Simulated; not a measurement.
# KFeF3: parallel and opposed starts

Does KFeF3 prefer parallel or opposed moments?

Method: PBE with U = 4.5 eV on Fe d; plane-wave spin-polarised DFT, collinear, PAW, self-consistent single point; PAW set soft_1.

### 1. Set-up

Symmetry: Pm-3m, No. 221, cubic system. The conventional cell has a = 4.120 Å, b = 4.120 Å, c = 4.120 Å, α = 90.00°, β = 90.00°, γ = 90.00°. K has 12 F at 2.91 Å nearest. Nearest to Fe lie 6 F at 2.06 Å. Nearest to F lie 2 Fe at 2.06 Å and 4 K at 2.91 Å. Farther neighbours and most contacts between anions are not listed.

As a file:

```cif
data_structure
_symmetry_space_group_name_H-M 'Pm-3m'
_symmetry_Int_Tables_number 221
_cell_length_a 4.1198
_cell_length_b 4.1198
_cell_length_c 4.1198
_cell_angle_alpha 90.000
_cell_angle_beta 90.000
_cell_angle_gamma 90.000
_cell_volume 69.92
loop_
_atom_site_label
_atom_site_type_symbol
_atom_site_symmetry_multiplicity
_atom_site_Wyckoff_symbol
_atom_site_fract_x
_atom_site_fract_y
_atom_site_fract_z
_atom_site_occupancy
K1 K 1 b 0.50000 0.50000 0.50000 1
Fe1 Fe 1 a 0.00000 0.00000 0.00000 1
F1 F 3 d 0.50000 0.00000 0.00000 1
```

### 2. Start 1: ferro +

A self-consistent run from these starting moments shows which magnetic state they lead to.

All moments start parallel, the simplest order.

input.yaml reads:

```yaml
crystal:
  lattice:
    - [4.1198, 0.0, 0.0]
    - [0.0, 4.1198, 0.0]
    - [0.0, 0.0, 4.1198]
  atoms:
    - { symbol: K, position: [0.5, 0.5, 0.5] }
    - { symbol: Fe, position: [0.0, 0.0, 0.0], spin: 4.0 }
    - { symbol: F, position: [0.5, 0.0, 0.0] }
    - { symbol: F, position: [0.0, 0.5, 0.0] }
    - { symbol: F, position: [0.0, 0.0, 0.5] }
magnetization:
  spin_polarized: true
kpoints:
  mp_grid: { grid: [6, 6, 6] }
hamiltonian:
  xc: pbe
  hubbard:
    sites: [{ species: Fe, l: d, u_eff: 4.5 }]
    projectors: ortho-atomic
  pseudopotentials: { kind: paw, paw: { folder: soft_1 } }
scf:
  occupations: { method: fermi_dirac, width: 0.05 }
checkpoint:
  write: ground.run
  compress: false
  write_wavefunctions: false
  write_every: 100000
```

On the command line:

```
$ dft run input.yaml --threads 4 --pin off --max-ram 8192MiB --backend cpu --events-out ev --progress --plain --runs-dir out
```

Numbers of over 12 decimals in the logs are rounded to 6 here.

What it wrote:

```text
Engine: dft, x86_64-unknown-linux-gnu
Pseudopotentials: kind: paw
Pseudopotential: K, paw, valence charge 9, recommended cutoff 420 eV (normal), soft_1/K.paw
Pseudopotential: Fe, paw, valence charge 16, recommended cutoff 420 eV (normal), soft_1/Fe.paw
Pseudopotential: F, paw, valence charge 7, recommended cutoff 420 eV (normal), soft_1/F.paw
Functional definition: PBE
  parameter kappa = 0.804
  parameter beta = 0.066725
  exchange = pbe_x(kappa = kappa, mu = beta*pi^2/3)
  correlation = pbe_c(beta = beta)
Crystal: 5 atoms, lattice volume = 69.924 Å³
Basis set: ecut = 420 eV, 1357 PW (Γ)
Bands: 30, of which v1, the nominal top of the filled ones, is band 23 counted from 1 (22 counted from 0)
Symmetry: 48 space group operations
Space group: Pm-3m (ITA 221), of the structure as read, at distance tolerance 4.1e-5 Å
Magnetic group: BNS 221.92 (UNI 1594), of the structure as read, at distance tolerance 4.1e-5 Å
k-points: 20 of 216
Non-local potential: K, projectors of the file, l = 0: 3, l = 1: 2, l = 2: 2
Non-local potential: Fe, projectors of the file, l = 0: 3, l = 1: 2, l = 2: 3, l = 3: 1
Non-local potential: F, projectors of the file, l = 0: 2, l = 1: 2, l = 2: 1
PAW form: soft (Blöchl's): semilocal exchange-correlation on the pseudo side does not see the compensation charge
PAW one-centre angular grid: K, 110 points (default); XC on 64 Gauss nodes
PAW one-centre angular grid: Fe, 590 points (default); XC on 64 Gauss nodes
PAW one-centre angular grid: F, 110 points (default); XC on 64 Gauss nodes
Initial density: superposition of atomic densities (chi_scale 0.1, normalization cell, long waves kept (reshape's long-wave potential 0.00 eV rms))
Starting moments: Σ|m| = 4 μB on 1 of 5 sites
Initial wavefunctions: pseudopotential atomic-orbital guess
Functional: x = pbe(κ = 0.804, μ = 0.219515), c = pbe(β = 0.066725)
SCF iter   1: F=—  HF=-8458.679117 eV  |F-HF|=—  |Δ(HF+E_count)|=         —  Δρ=4.05e-1 (↑1.50e-1 ↓4.05e-1)  dr2=1.87e2  dr2_m=1.55e1  M=1.227 μB ∫|m|=1.231 μB  β_m=0.30  ethr=3.10e-3  ⟨swp⟩=6.2  Hψ=5075  notcnv=0
preconditioner: auto → Kerker (q_TF=auto, 2.544 Å⁻¹)  [metal: Δε(μ)=0.015 eV  Ē_g=13.674 eV  σ=0.050 eV  W_gap=0.08  n_scr=18 (ndim 8)  ℏωp=26.6 eV  f_vac=0.013  D(μ)=9.79/eV (n_scr^D=146)]
spin=Collinear: Kerker preconditioning applied to the charge; magnetization (m = ρ↑ − ρ↓) channel mixes plain (no charge-response kernel on spin).
SCF iter   2: F=—  HF=-8445.894136 eV  |F-HF|=—  |Δ(HF+E_count)|=    1.28e1  Δρ=9.32e-2 (↑5.49e-2 ↓9.32e-2)  dr2=6.18e0  dr2_m=1.16e0  M=4.079 μB ∫|m|=4.083 μB  β_m=1.00  ethr=3.10e-3  ⟨swp⟩=3.9  Hψ=3370  notcnv=0  defer=44
SCF iter   3: F=—  HF=-8444.084025 eV  |F-HF|=—  |Δ(HF+E_count)|=    1.81e0  Δρ=3.17e-2 (↑2.99e-2 ↓3.17e-2)  dr2=1.74e0  dr2_m=4.87e-3  M=4.002 μB ∫|m|=4.014 μB  β_m=1.00  ethr=3.10e-3  ⟨swp⟩=2.9  Hψ=2768  notcnv=0  defer=37
SCF iter   4: F=—  HF=-8444.466778 eV  |F-HF|=—  |Δ(HF+E_count)|=   3.83e-1  Δρ=1.97e-2 (↑1.97e-2 ↓1.50e-2)  dr2=6.74e-1  dr2_m=1.65e-2  M=4.000 μB ∫|m|=4.007 μB  β_m=0.30  ethr=3.10e-3  ⟨swp⟩=2.8  Hψ=2709  notcnv=0  defer=49
Mixer restart at iter 4: flushing history
spin-set hold released at iteration 4 (site moments contracting): the magnetisation degrees of freedom join the quasi-Newton model from the next iteration; the mixer history was flushed
SCF iter   5: F=—  HF=-8444.388154 eV  |F-HF|=—  |Δ(HF+E_count)|=   7.86e-2  Δρ=7.63e-3 (↑7.63e-3 ↓6.10e-3)  dr2=1.97e-1  dr2_m=5.46e-3  M=4.000 μB ∫|m|=4.014 μB  β_m=0.44  ethr=1.46e-3  ⟨swp⟩=2.3  Hψ=2328  notcnv=0  defer=57
SCF iter   6: F=—  HF=-8444.517591 eV  |F-HF|=—  |Δ(HF+E_count)|=   1.29e-1  Δρ=4.89e-3 (↑3.97e-3 ↓4.89e-3)  dr2=9.91e-2  dr2_m=1.59e-3  M=4.000 μB ∫|m|=4.017 μB  β_m=0.67  ethr=4.29e-4  ⟨swp⟩=3.0  Hψ=2425  notcnv=0  defer=56
SCF iter   7: F=—  HF=-8444.523698 eV  |F-HF|=—  |Δ(HF+E_count)|=   6.11e-3  Δρ=1.80e-3 (↑1.74e-3 ↓1.80e-3)  dr2=2.12e-2  dr2_m=4.31e-5  M=4.000 μB ∫|m|=4.018 μB  β_m=0.83  ethr=2.15e-4  ⟨swp⟩=3.2  Hψ=2254  notcnv=0  defer=56
SCF iter   8: F=—  HF=-8444.518957 eV  |F-HF|=—  |Δ(HF+E_count)|=   4.74e-3  Δρ=1.11e-3 (↑7.75e-4 ↓1.11e-3)  dr2=3.02e-3  dr2_m=1.04e-4  M=4.000 μB ∫|m|=4.016 μB  β_m=0.90  ethr=4.62e-5  ⟨swp⟩=2.7  Hψ=2112  notcnv=0  defer=56
SCF iter   9: F=—  HF=-8444.518150 eV  |F-HF|=—  |Δ(HF+E_count)|=   8.07e-4  Δρ=6.12e-4 (↑6.12e-4 ↓5.74e-4)  dr2=6.17e-4  dr2_m=9.21e-7  M=4.000 μB ∫|m|=4.016 μB  β_m=0.84  ethr=6.56e-6  ⟨swp⟩=2.3  Hψ=2103  notcnv=0  defer=56
[...]
SCF 1 converged in 13 iterations: F = -8444.518022 eV  dr2 = 1.89e-8
  greatest PAW one-centre occupation: 1.003 electrons in one spin orbital (limit 2), on the Fe atom at site 1 (counted from 0), in its partial waves of l = 1
Symmetry: 12 space group operations
k-points: 32 of 216
Initial density: read from a saved state, or passed on in memory by an earlier SCF of this step, an earlier step, the calling program or the single point that the run made first
Starting moments: Σ|m| = 4 μB on 1 of 5 sites; this step starts from the density that it was given
[...]
preconditioner: auto → Resta (q_TF=auto, 2.544 Å⁻¹)  ε∞=3.9  [insulator: Δε(μ)=2.911 eV  Ē_g=15.568 eV  σ=0.050 eV  W_gap=1.00  n_scr=18 (ndim 8)  ℏωp=26.6 eV  f_vac=0.078  D(μ)=0.00/eV (n_scr^D=0)  ε∞_Penn≈3.9]
spin=Collinear: Resta preconditioning applied to the charge; magnetization (m = ρ↑ − ρ↓) channel mixes plain (no charge-response kernel on spin).
[...]
SCF 2 converged in 7 iterations: F = -8445.786333 eV  dr2 = 2.43e-10
Symmetry: 8 space group operations
k-points: 52 of 216
[...]
spin=Collinear: Resta preconditioning applied to the charge; magnetization (m = ρ↑ − ρ↓) channel mixes plain (no charge-response kernel on spin).
[...]
SCF 3 converged in 7 iterations: F = -8445.807140 eV  dr2 = 6.78e-10
iter 1 solved again at ethr=2.06e-7 eV; its pass at ethr=3.10e-3 eV (dr2=9.47e-5 eV) is discarded
SCF iter   1: F=—  HF=-8445.807140 eV  |F-HF|=—  |Δ(HF+E_count)|=         —  Δρ=1.15e-6 (↑7.29e-7 ↓1.15e-6)  dr2=7.11e-10  dr2_m=2.16e-10  M=4.000 μB ∫|m|=4.007 μB  β_m=0.30  ethr=2.06e-7  ⟨swp⟩=3.0  Hψ=20466  notcnv=0
eigensolver tolerance schedule: the retry pair's looser diagonalisation over-reported the residual by 133302.54 of it (diagonalisation noise at an unbounded share of the residual, at the tolerance the schedule requests for it); recorded, not acted on — ethr = c·dr2/N_el stays at c = 1.0e-1
preconditioner: auto → Resta (q_TF=auto, 2.544 Å⁻¹)  ε∞=3.9  [insulator: Δε(μ)=3.077 eV  Ē_g=15.566 eV  σ=0.050 eV  W_gap=1.00  n_scr=18 (ndim 8)  ℏωp=26.6 eV  f_vac=0.076  D(μ)=0.00/eV (n_scr^D=0)  ε∞_Penn≈3.9]
spin=Collinear: Resta preconditioning applied to the charge; magnetization (m = ρ↑ − ρ↓) channel mixes plain (no charge-response kernel on spin).
SCF iter   2: F=-8445.807140 eV  HF=-8445.807140 eV  |F-HF|=3.46e-11  |Δ(HF+E_count)|=   3.53e-8  Δρ=7.86e-7 (↑3.31e-7 ↓7.86e-7)  dr2=1.46e-10  dr2_m=1.53e-10  M=4.000 μB ∫|m|=4.007 μB  ethr=1.54e-12  ⟨swp⟩=6.0  Hψ=12458  notcnv=0
SCF 4 converged in 2 iterations: F = -8445.807140 eV  dr2 = 1.46e-10
Symmetry: 4 space group operations
k-points: 80 of 216
Initial wavefunctions: those read from a saved state, or passed on in memory by an earlier step or the calling program
iter 1 solved again at ethr=1.00e-12 eV; its pass at ethr=2.17e-6 eV (dr2=1.46e-10 eV) is discarded
SCF iter   1: F=—  HF=-8445.807140 eV  |F-HF|=—  |Δ(HF+E_count)|=         —  Δρ=7.86e-7 (↑3.32e-7 ↓7.86e-7)  dr2=1.46e-10  dr2_m=1.53e-10  M=4.000 μB ∫|m|=4.007 μB  ethr=1.00e-12  ⟨swp⟩=1.0  Hψ=23686  notcnv=0
spin=Collinear: Resta preconditioning applied to the charge; magnetization (m = ρ↑ − ρ↓) channel mixes plain (no charge-response kernel on spin).
SCF iter   2: F=—  HF=-8445.807140 eV  |F-HF|=—  |Δ(HF+E_count)|=   4.14e-9  Δρ=1.17e-5 (↑7.95e-6 ↓1.17e-5)  dr2=9.43e-8  dr2_m=2.06e-8  M=4.000 μB ∫|m|=4.007 μB  ethr=2.17e-10  ⟨swp⟩=2.0  Hψ=18424  notcnv=0
SCF iter   3: F=-8445.807140 eV  HF=-8445.807140 eV  |F-HF|=7.21e-9  |Δ(HF+E_count)|=   4.88e-9  Δρ=2.69e-6 (↑2.69e-6 ↓2.02e-6)  dr2=7.34e-9  dr2_m=4.52e-10  M=4.000 μB ∫|m|=4.007 μB  ethr=2.17e-10  ⟨swp⟩=1.1  Hψ=11648  notcnv=0
an SCF along what the orbitals of the run's state read of its open shells (or to have them read: on a GPU, or by another smearing), with 44 of the crystal's symmetry operations given up (80 k-points in place of 20), reached no lower state that the run goes on to. This is no proof of a minimum
k-points: 68 of 216
iter 1 solved again at ethr=1.00e-12 eV; its pass at ethr=2.17e-6 eV (dr2=1.46e-10 eV) is discarded
SCF iter   1: F=—  HF=-8445.807140 eV  |F-HF|=—  |Δ(HF+E_count)|=         —  Δρ=7.86e-7 (↑3.32e-7 ↓7.86e-7)  dr2=1.46e-10  dr2_m=1.53e-10  M=4.000 μB ∫|m|=4.007 μB  ethr=1.00e-12  ⟨swp⟩=1.0  Hψ=20130  notcnv=0
spin=Collinear: Resta preconditioning applied to the charge; magnetization (m = ρ↑ − ρ↓) channel mixes plain (no charge-response kernel on spin).
SCF iter   2: F=-8445.807139 eV  HF=-8445.807139 eV  |F-HF|=1.05e-8  |Δ(HF+E_count)|=   1.59e-7  Δρ=5.23e-6 (↑3.06e-6 ↓5.23e-6)  dr2=2.01e-8  dr2_m=3.43e-9  M=4.000 μB ∫|m|=4.007 μB  ethr=2.17e-10  ⟨swp⟩=2.0  Hψ=16765  notcnv=0
an SCF along what the orbitals of the run's state read of its open shells (or to have them read: on a GPU, or by another smearing), with 44 of the crystal's symmetry operations given up (68 k-points in place of 20), reached no lower state that the run goes on to. This is no proof of a minimum
SCF converged after 2 iterations
Magnetization: 4.0000 μB (25.0000 up, 21.0000 down)
Absolute magnetization: 4.0075 μB (∫|ρ↑−ρ↓|, with the PAW one-centre terms)
Spin contamination: 0.0038 ħ² per cell (⟨S²⟩ above its minimum at these occupations)
Per-site moments (μB) at R_I (Å): [(-0.000147441, 1.201670), (3.464264, 0.84970875), (0.055490, 0.84970875), (0.046610, 0.84970875), (0.055490, 0.84970875)]
Free energy (F): -8445.807140 eV
Harris-Foulkes:  -8445.807140 eV  (|F-HF|=3.46e-11)
Internal energy: -8445.807140 eV  (E = F + TS)
E sigma→0 (E₀):  -8445.807140 eV
Fermi energy:    7.771893 eV
--- Per-component energies (eV) ---
  E_band       = -568.164285
  E_kinetic    = 1169.601798
  E_local      = -5545.171311  (includes V_loc(G=0)·N_el)
  E_nonlocal   = 576.076733
  E_hartree    = 2211.197724
  E_xc         = -474.209481
  E_vxc        = -599.764494  (∫ρ·V_xc dr)
  E_hubbard    = 0.505343  (on-site DFT+U / exact-exchange correction)
  E_vhub       = -12.961243  (the Hubbard potential's part of the band-sum identity)
  E_paw        = -2783.494708  (= ΣΔE_a)
  E_vpaw       = -578.342406  (= ΣTr[D̂ρ^β])
  E_aug_tail   = 0.000988  (compensation charges beyond the density's cutoff)
  E_ewald      = -3600.314225
  E_smearing   = -0.000000  (= −TS)
  E_closure    = -0.000000  (closes the sum)
  Σ components = -8445.807140   (vs F -8445.807140, Δ=0.00e0)
--- Band table (eV; the first three rows and the last of 104) ---
  k-point 0 ↑: bands = [... 19 lower, 2.4915, 2.6208, 2.7059, 2.7140, 2.7614, 3.0667, 9.2754, 13.1323, ... 3 higher]
  k-point 1 ↑: bands = [... 19 lower, 2.5145, 2.6276, 2.6780, 2.7851, 3.2597, 3.3471, 9.7533, 13.3392, ... 3 higher]
  k-point 2 ↑: bands = [... 19 lower, 2.4202, 2.5703, 2.6656, 3.0871, 3.7097, 3.8885, 10.9663, 13.4152, ... 3 higher]
  k-point 51 ↓: bands = [... 19 lower, 3.1727, 6.1980, 10.4065, 10.5200, 11.6665, 12.4865, 13.2573, 13.3069, ... 3 higher]
Occupation matrices written to <dir>
```

The job ended after 16 s (4 threads of AMD EPYC 9R45 (Zen 5), shared host; peak memory 1.1 GiB).

Reading the cycles: dr2 is the Hartree energy of the density residual (eV), the measure of convergence; HF is the Harris–Foulkes estimate of the energy, which meets the free energy F at convergence.

Site moment by atom:

| atom | site moment (μB) |
| --- | --- |
| K1 | 0.00 |
| Fe2 | 3.46 |
| F3 | 0.06 |
| F4 | 0.05 |
| F5 | 0.06 |

The run ends ferromagnetic, with moments up to 3.46 μB.

### 3. Order 2, typed as antiferro q=(1/2,1/2,1/2) +−

Wavevectors q are in fractions of the reciprocal vectors of the first cell as typed.

Now an order with opposed moments, at the same cutoff and smearing.

To compare like with like, the orbital state of the lowest run so far is carried over.

This order needs a doubled cell of 10 atoms.

input.yaml reads:

```yaml
crystal:
  lattice:
    - [8.2396, 0.0, 0.0]
    - [4.1198, 4.1198, 0.0]
    - [4.1198, 0.0, 4.1198]
  atoms:
    - { symbol: K, position: [0.75, 0.5, 0.5] }
    - { symbol: K, position: [0.25, 0.5, 0.5] }
    - { symbol: Fe, position: [0.0, 0.0, 0.0], spin: 4.0 }
    - { symbol: Fe, position: [0.5, 0.0, 0.0], spin: -4.0 }
    - { symbol: F, position: [0.25, 0.0, 0.0] }
    - { symbol: F, position: [0.75, 0.0, 0.0] }
    - { symbol: F, position: [0.75, 0.5, 0.0] }
    - { symbol: F, position: [0.25, 0.5, 0.0] }
    - { symbol: F, position: [0.75, 0.0, 0.5] }
    - { symbol: F, position: [0.25, 0.0, 0.5] }
magnetization:
  spin_polarized: true
kpoints:
  mp_grid: { grid: [3, 6, 6] }
hamiltonian:
  xc: pbe
  hubbard:
    occupation_matrices:
      a1_more:
        matrix:
          - [0.996, 0.0, 0.0, 0.0, 0.0]
          - [0.0, 0.998, 0.0, 0.0, 0.0]
          - [0.0, 0.0, 0.998, 0.0, 0.0]
          - [0.0, 0.0, 0.0, 0.996, 0.0]
          - [0.0, 0.0, 0.0, 0.0, 0.998]
      a1_less:
        matrix:
          - [0.0837, 0.0022, 0.0, -0.0025, 0.0]
          - [0.0022, 0.0296, 0.0, 0.0039, 0.0]
          - [0.0, 0.0, 0.5132, 0.0, -0.4824]
          - [-0.0025, 0.0039, 0.0, 0.0808, 0.0]
          - [0.0, 0.0, -0.4824, 0.0, 0.5132]
    sites:
      - { site: 2, l: d, u_eff: 4.5, starting_ns: [{ spin: up, occupation_matrix: a1_more }, { spin: down, occupation_matrix: a1_less }] }
      - { site: 3, l: d, u_eff: 4.5, starting_ns: [{ spin: up, occupation_matrix: a1_less }, { spin: down, occupation_matrix: a1_more }] }
    projectors: ortho-atomic
  pseudopotentials: { kind: paw, paw: { folder: soft_1 } }
scf:
  occupations: { method: fermi_dirac, width: 0.05 }
  lower_state_search: "off"
checkpoint:
  write: ground.run
  compress: false
  write_wavefunctions: false
  write_every: 100000
```

What it wrote:

```text
Warning: crystal.symmetry: narrowed to the stabiliser of the occupation matrices — unitary ops 48 → 4, anti-unitary 48 → 4; lowered by the specified shells (site 2, l: d), (site 3, l: d); largest admitted image defect 4.4e-16, smallest excluded 7.7e-5 — at a rounding scale rather than a splitting's, so precision (not physics) most likely lowered the group: (i) a fixed point transcribed at too few decimals — re-emit the block at full precision (to 7 decimals or more, rounded to nearest) from a symmetrised source (a converged report's `n_mat` / `n_mat_spinor`) (of a frozen-density pass: in the run whose state it reads); [rest of the remark cut]
[...]
Crystal: 10 atoms, lattice volume = 139.849 Å³
Basis set: ecut = 420 eV, 2733 PW (Γ)
Bands: 60, of which v1, the nominal top of the filled ones, is band 46 counted from 1 (45 counted from 0)
Symmetry: 4 space group operations
k-points: 40 of 108
[...]
Starting moments: Σ|m| = 8 μB on 2 of 10 sites
[...]
SCF iter   1: F=—  HF=-16916.536549 eV  |F-HF|=—  |Δ(HF+E_count)|=         —  Δρ=2.83e-1 (↑2.83e-1 ↓2.83e-1)  dr2=3.27e2  dr2_m=2.48e1  M=0.000 μB ∫|m|=2.017 μB  β_m=0.30  ethr=3.10e-3  ⟨swp⟩=7.2  Hψ=9747  notcnv=0  defer=27
[...]
SCF iter  12: F=-16891.700766 eV  HF=-16891.700766 eV  |F-HF|=2.06e-9  |Δ(HF+E_count)|=   9.87e-8  Δρ=2.08e-6 (↑2.08e-6 ↓2.08e-6)  dr2=1.72e-8  dr2_m=4.10e-11  M=0.000 μB ∫|m|=7.697 μB  ethr=1.09e-10  ⟨swp⟩=12.0  Hψ=9925  notcnv=0
SCF 1 converged in 12 iterations: F = -16891.700766 eV  dr2 = 1.72e-8
[...]
SCF converged after 12 iterations
Magnetization: 0.0000 μB (46.0000 up, 46.0000 down)
Absolute magnetization: 7.7011 μB (∫|ρ↑−ρ↓|, with the PAW one-centre terms)
[...]
Per-site moments (μB) at R_I (Å): [(-1.8979075726583362e-17, 1.201670), (1.8979075726583285e-17, 1.201670), (3.438685, 0.84970875), (-3.438685, 0.84970875), (-3.7811562960281363e-16, 0.84970875), (7.007646544745746e-16, 0.84970875), (-6.3914611329051044e-18, 0.84970875), (6.391461132905241e-18, 0.84970875), (2.129990111820784e-17, 0.84970875), (-2.1256545227905544e-17, 0.84970875)]
Free energy (F): -16891.700766 eV
[...]
Internal energy: -16891.700766 eV  (E = F + TS)
E sigma→0 (E₀):  -16891.700766 eV
Fermi energy:    7.774513 eV
[...]
--- Specified on-site occupations, and those of the state reported ---
  electrons in the specified blocks: 12.4130 specified, 12.4472 found
  site 3 (l=d) ↑: largest change of an orbital's occupation 0.0088; electrons 1.2205 specified, 1.2378 found; spectral distance 0.0117
  site 2 (l=d) ↓: largest change of an orbital's occupation 0.0088; electrons 1.2205 specified, 1.2378 found; spectral distance 0.0117
[...]
Occupation matrices written to <dir>
```

Elapsed: 2.1 s, on 4 threads; peak memory 0.93 GiB; 7.6 s of CPU time.

Site moment by atom:

| atom | site moment (μB) |
| --- | --- |
| K1 | 0.00 |
| K2 | 0.00 |
| Fe3 | 3.44 |
| Fe4 | -3.44 |
| F5 | 0.00 |
| F6 | 0.00 |
| F7 | 0.00 |
| F8 | 0.00 |
| F9 | 0.00 |
| F10 | 0.00 |

The run ends antiferromagnetic, with moments up to 3.44 μB, 8.65 meV an atom below the first run in free energy.

[end of part 1 of 2]

[Logs and program files are shortened in this print: banners, set-up blocks, solver, clock and traceback lines can be left out without a mark of their own.]

[Logs are printed without paths, hosts, clocks, repeated set-up lines and the standing remarks that a program may print on its own settings, such as how far it seeks lower states.]

[Hosts, paths, dates, database ids (printed as entryN), source tags and the programs' standing remarks are cut or masked in the printed files.]

[Where a cell is said to come from a database of computed structures, the database is the Materials Project.]
